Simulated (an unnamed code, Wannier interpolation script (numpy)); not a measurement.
# CuPd: Hall response under strain, part 2 of 2

Aim: follow the Hall conductivities of CuPd as the cell is strained.

unnamed code; PBE, plane waves, spinors with spin–orbit coupling; Wannier interpolation.

So far, spin Hall conductivity: step 4 (sums over the zone) 452; step 7 (interpolation on dense meshes) 507.

## (8) Self-consistent run, the unnamed code

Level of this step: PBE plane-wave DFT on spinors with spin-orbit coupling, PAW potentials (unnamed code).

The cell is changed (volume strain -0.060, counted from the unstrained cell), and the chain is run anew.

The cell differs from the one that the last finished run ended in (c 4.356 → 4.103 Å; other edges change by under 0.2 %).

Contents of input.yaml:

```yaml
crystal:
  lattice:
    - [1.48635245, -2.15212129, 0.0]
    - [1.48635245, 2.15212129, 0.0]
    - [0.0, 0.0, 4.10250564]
  atoms:
    - { symbol: Cu, position: [0.0, 0.0, 0.0] }
    - { symbol: Pd, position: [0.5, 0.5, 0.5] }
kpoints:
  mp_grid: { grid: [9, 9, 5] }
  band_path:
    path:
      - [0.0, 0.0, 0.0]
      - [-0.5, 0.5, 0.0]
      - [-0.369247732, 0.630752268, 0.0]
      - [0.369247732, 0.369247732, 0.0]
      - [0.0, 0.0, 0.0]
      - [0.0, 0.0, 0.5]
    npoints: 15
scf:
  occupations: { method: fermi_dirac, width: 0.05 }
  n_extra_bands: 17
  max_iter: 120
hamiltonian:
  xc: pbe
magnetization:
  noncollinear: true
  spin_orbit: true
output:
  write_bands: true
  eigenvalues: true
checkpoint:
  write: ck
```

Command:

```sh
$ dft run input.yaml --threads 4 --pin off --max-ram 9216MiB --backend cpu --events-out ev --progress --plain --runs-dir out
```

Numbers of over 12 decimals in the logs are rounded to 6 here.

The log of the run:

```text
[...]
Crystal: 2 atoms, lattice volume = 26.246 Å³
Basis set: ecut = 420 eV, 503 PW (Γ)
Bands: 54, of which v1, the nominal top of the filled ones, is band 37 counted from 1 (36 counted from 0)
Symmetry: 8 space group operations + 8 with time reversal
[...]
k-points: 75 of 405
Projection manifold: j_resolved (fully-relativistic pseudo-atomic orbitals)
[...]
k-point 0: bands = [... 33 lower, 17.5251, 17.8453, 17.8453, 18.6438, 18.6438, 19.5801, 19.5801, 25.8188, ... 13 higher]
  k-point 1: bands = [... 33 lower, 17.3970, 17.7967, 17.7967, 18.1062, 18.1062, 18.3237, 18.3237, 27.9480, ... 13 higher]
  k-point 2: bands = [... 33 lower, 17.0601, 17.1713, 17.1713, 17.5040, 17.5040, 17.8467, 17.8467, 31.7532, ... 13 higher]
  k-point 74: bands = [... 33 lower, 17.5058, 18.9928, 18.9928, 21.3349, 21.3349, 23.1194, 23.1194, 25.2406, ... 13 higher]
[key lines of the parts left out:]
SCF converged after 10 iterations
Magnetization: |M| = 0.0000 μB,  M = (+0.0000, +0.0000, +0.0000) μB
Free energy (F): -13600.487380 eV
Fermi energy:    18.623688 eV
```

The job ended after 4.4 s (4 threads of Intel Xeon Platinum 8559C (Emerald Rapids), shared host; peak memory 0.64 GiB; 16 s of CPU time).

Read from the output:

```yaml
fermi_energy: 18.62 eV
```

The run, held to time reversal, converged; its Fermi energy lies at 18.62 eV on this program's zero.

## (9) The Wannier set

The Wannier step is made anew for this run.

Trial orbitals: Cu 4s, Cu 4p, Cu 3d, Pd 5s, Pd 5p and Pd 4d (36 spinor functions). The windows are counted from the Fermi energy of the run before: outer to 44.7 eV above it, frozen to 3.0 eV.

input.yaml, the sections that differ from step 8:

```yaml
kpoints:
  mp_grid: { grid: [9, 9, 5] }
checkpoint:
  read: ck
output:
  wannier:
    kmesh: [6, 6, 4]
    projections:
      - { species: Cu, l: s, shell: 4 }
      - { species: Cu, l: p, shell: 4 }
      - { species: Cu, l: d, shell: 3 }
      - { species: Pd, l: s, shell: 5 }
      - { species: Pd, l: p, shell: 5 }
      - { species: Pd, l: d, shell: 4 }
    seedname: w
    disentanglement: { window: [10.32, 63.34], frozen_window: [10.32, 21.62] }
# crystal, scf, hamiltonian, magnetization: as in step 8
```

The log of the run:

```text
[...]
Crystal: 2 atoms, lattice volume = 26.246 Å³
Basis set: ecut = 420 eV, 503 PW (Γ)
Bands: 54, of which v1, the nominal top of the filled ones, is band 37 counted from 1 (36 counted from 0)
Symmetry: 8 space group operations + 8 with time reversal
[...]
k-points: 75 of 405
Projection manifold: j_resolved (fully-relativistic pseudo-atomic orbitals)
[...]
k-point 0: bands = [... 33 lower, 17.5251, 17.8453, 17.8453, 18.6438, 18.6438, 19.5801, 19.5801, 25.8188, ... 13 higher]
  k-point 1: bands = [... 33 lower, 17.3970, 17.7967, 17.7967, 18.1062, 18.1062, 18.3237, 18.3237, 27.9480, ... 13 higher]
  k-point 2: bands = [... 33 lower, 17.0601, 17.1713, 17.1713, 17.5040, 17.5040, 17.8467, 17.8467, 31.7532, ... 13 higher]
  k-point 74: bands = [... 33 lower, 17.5058, 18.9928, 18.9928, 21.3349, 21.3349, 23.1194, 23.1194, 25.2406, ... 13 higher]
[key lines of the parts left out:]
SCF converged after 3 iterations
Magnetization: |M| = 0.0000 μB,  M = (+0.0000, +0.0000, +0.0000) μB
Free energy (F): -13600.487380 eV
Fermi energy:    18.623681 eV
```

It took 19 s on 4 threads; peak memory 1.1 GiB.

The run wrote the overlaps, projections and energies for the next step.

## (10) Interpolation on dense meshes

The script again builds its own model from the overlaps and sums it.

Contents of berry.in:

```
seed = w
model = projections
fermi_energy = 18.62369
temperature = 300
threads = 4
electrons = 21
meshes = 18 18 12  42 42 28  60 60 40
reduce_mesh = true
outer_window = 10.32 61.83
frozen_window = 10.32 21.62
subspace_iterations = 15
spread_steps = 150
start = atomic
l_leaves_out = 2 5  # p shells of the metals
broadening = 0.2
bands_file = bands.tsv
path = 0 0 0  -0.5 0.5 0  -0.36924773 0.63075227 0  0.36924773 0.36924773 0  0 0 0  0 0 0.5
check_window = 1.5
```

Command:

```sh
$ python berry.py berry.in
```

The log of the run:

```text
Wannier interpolation of Berry-phase quantities

 bands 86, functions 36, k-points 144 (6 6 4), neighbours 8
 states in the outer window: 60 to 68; frozen: 20 to 24
 subspace: Omega_I = 22.1100 A^2 after 15 iterations; least singular value of the projections 4.10e-02; spread descent 45 steps; share on the trial orbitals 0.9905
 total spread 35.9586 A^2
   n      centre (A)                     spread (A^2)
   1    0.0000    0.0000    0.0000     1.2678
   2    0.0000    0.0000    0.0000     1.2678
   3    0.0000    0.0000    0.0000     1.5083
   4    0.0000    0.0000    0.0000     1.5083
   5    0.0000    0.0000    0.0000     1.4723
   6    0.0000    0.0000    0.0000     1.4723
[...]
sums are averaged over 16 operations of the point group (8 with time reversal)
 Fermi level of the model for 21 electrons at 300 K: 18.6436 eV (+20 meV from the typed one)

 bands on the path within 1.5 eV of the Fermi level: miss against the run's own, r.m.s. 5.1 meV, largest 31 meV (1238 levels)
 model ready after 17 s

 anomalous Hall conductivity at the Fermi level (S/cm)
   mesh            T = 0: yz          zx          xy    |  T: yz          zx          xy       seconds   points summed
   18   18   12          0.0         0.0         0.0  |         0.0         0.0         0.0       2.6      3888
   42   42   28          0.0         0.0         0.0  |         0.0         0.0         0.0       5.8      9216
   60   60   40          0.0         0.0         0.0  |         0.0         0.0         0.0      16.3     26784
 mesh 18 18 12: spin Hall z:xy x:yz y:zx     423.3     595.5     405.5; orbital    -396.7    -319.8     262.3; Nernst   0.000   0.000   0.000
 mesh 42 42 28: spin Hall z:xy x:yz y:zx     451.5     602.4     508.7; orbital    -330.9    -486.3     239.9; Nernst   0.000   0.000   0.000
 mesh 60 60 40: spin Hall z:xy x:yz y:zx     436.3     581.8     456.7; orbital    -318.4    -341.4     246.7; Nernst   0.000   0.000   0.000
 largest part removed by the averaging on the shifted mesh 18 18 12 (noise of model and mesh): ahc 0, shc 18, ohc 56

 at the Fermi level, T = 300 K: states below 20.999, density of states 0.820 /eV a cell
[...]
plasma energies xx yy zz (eV):    6.660    7.066    5.944
[...]
spin Hall conductivity ((hbar/e) S/cm); rows current, columns field
   x         0.0        0.0        0.0
             0.0        0.0      581.8
             0.0     -553.4        0.0
   y         0.0        0.0     -486.8
             0.0        0.0        0.0
           456.7        0.0        0.0
   z         0.0      436.3        0.0
          -447.8        0.0        0.0
             0.0        0.0        0.0
 orbital (atom-centred) Hall conductivity ((hbar/e) S/cm); rows current, columns field
   x         0.0        0.0        0.0
             0.0        0.0     -341.4
             0.0      -21.8        0.0
   y         0.0        0.0      194.6
             0.0        0.0        0.0
           246.7        0.0        0.0
   z         0.0     -318.4        0.0
            62.1        0.0        0.0
             0.0        0.0        0.0
[...]
done after 42 s
```

Run time: 42 s. Hardware: 4 threads; peak memory 0.69 GiB; 2.1 min of CPU time.

The model follows the run's bands within 1.5 eV of the Fermi energy to 5.1 meV r.m.s. and 31 meV at worst, inside the 50 and 400 meV that were set as limits.

On the meshes from coarse to fine the spin Hall component z:xy at 300 K reads 423, 452 and 436 (hbar/e) S/cm. The last step changes it by about 3 %.

## (11) Side by side

```
                 run  spin Hall conductivity ((hbar/e) S/cm)  miss along the path near the Fermi energy, r.m.s. (eV)  core-minutes
          unstrained                                     452                                                 0.00470           4.5
 axial strain +0.040                                     507                                                 0.00799           4.5
volume strain -0.060                                     436                                                 0.00506           4.4
```

The runs together, line x:yz. The spin Hall conductivity, x:yz by shift of the Fermi energy, zero at the neutral filling; values in (hbar/e) S/cm:

```
shift of the Fermi energy (eV)  unstrained  axial strain +0.040  volume strain -0.060
                         -1.50         565                  631                   477
                         -1.35         513                  430                   758
                         -1.20         834                  568                   814
                         -1.05        1136                  945                  1400
                         -0.95        1500                 1279                  1493
                         -0.80        1540                 1422                  1486
                         -0.65        1258                 1307                  1130
                         -0.50         958                  971                   908
                         -0.35         764                  729                   760
                         -0.20         676                  649                   693
                         -0.05         670                  522                   648
                          0.00         587                  470                   582
                          0.05         517                  421                   529
                          0.20         427                  324                   550
                          0.35         367                  265                   387
                          0.50         302                  218                   321
                          0.65         231                  188                   255
                          0.80         184                  160                   194
                          0.95         138                  136                   123
                          1.05        93.5                  115                  87.2
                          1.20        83.2                 55.6                    89
                          1.35        90.4                 77.5                  93.6
                          1.50        78.9                   71                  84.7
```

The three components z:xy, x:yz and y:zx, in (ħ/e) S/cm:

| run | z:xy | x:yz | y:zx |
| --- | --- | --- | --- |
| unstrained | 452 | 587 | 434 |
| axial strain +0.040 | 507 | 470 | 391 |
| volume strain -0.060 | 436 | 582 | 457 |

## (12) Outcome

```yaml
spin_hall_conductivity_z_xy_unstrained: 452 (hbar/e) S/cm
spin_hall_conductivity_z_xy_axial_strain_plus_0p040: 507 (hbar/e) S/cm
spin_hall_conductivity_z_xy_volume_strain_minus_0p060: 436 (hbar/e) S/cm
```

**Reading.** The component that moves most, x:yz, spans 470 to 587 (ħ/e) S/cm over the 3 runs whose values stand, and z:xy spans 436 to 507. Atoms moved with the cell and were not relaxed. The key l_leaves_out is set in some of the runs alone, so the orbital Hall values in their logs rest on different operators. Axial strain changes the main axis by the stated share at fixed volume. Only the intrinsic part is computed; wherever there are carriers, scattering adds side-jump and skew parts of either sign. The cell comes from a database of computed structures and need not be a phase that has been made.

[Logs and program files are shortened in this print: banners, set-up blocks, solver, clock and traceback lines can be left out without a mark of their own.]

[Logs are printed without paths, hosts, clocks, repeated set-up lines and the standing remarks that a program may print on its own settings, such as how far it seeks lower states.]

[Hosts, paths, dates, database ids (printed as entryN), source tags and the programs' standing remarks are cut or masked in the printed files.]

[Where a cell is said to come from a database of computed structures, the database is the Materials Project.]

[Lattice constants of own cells that a recipe calls measured were typed without a cited source.]
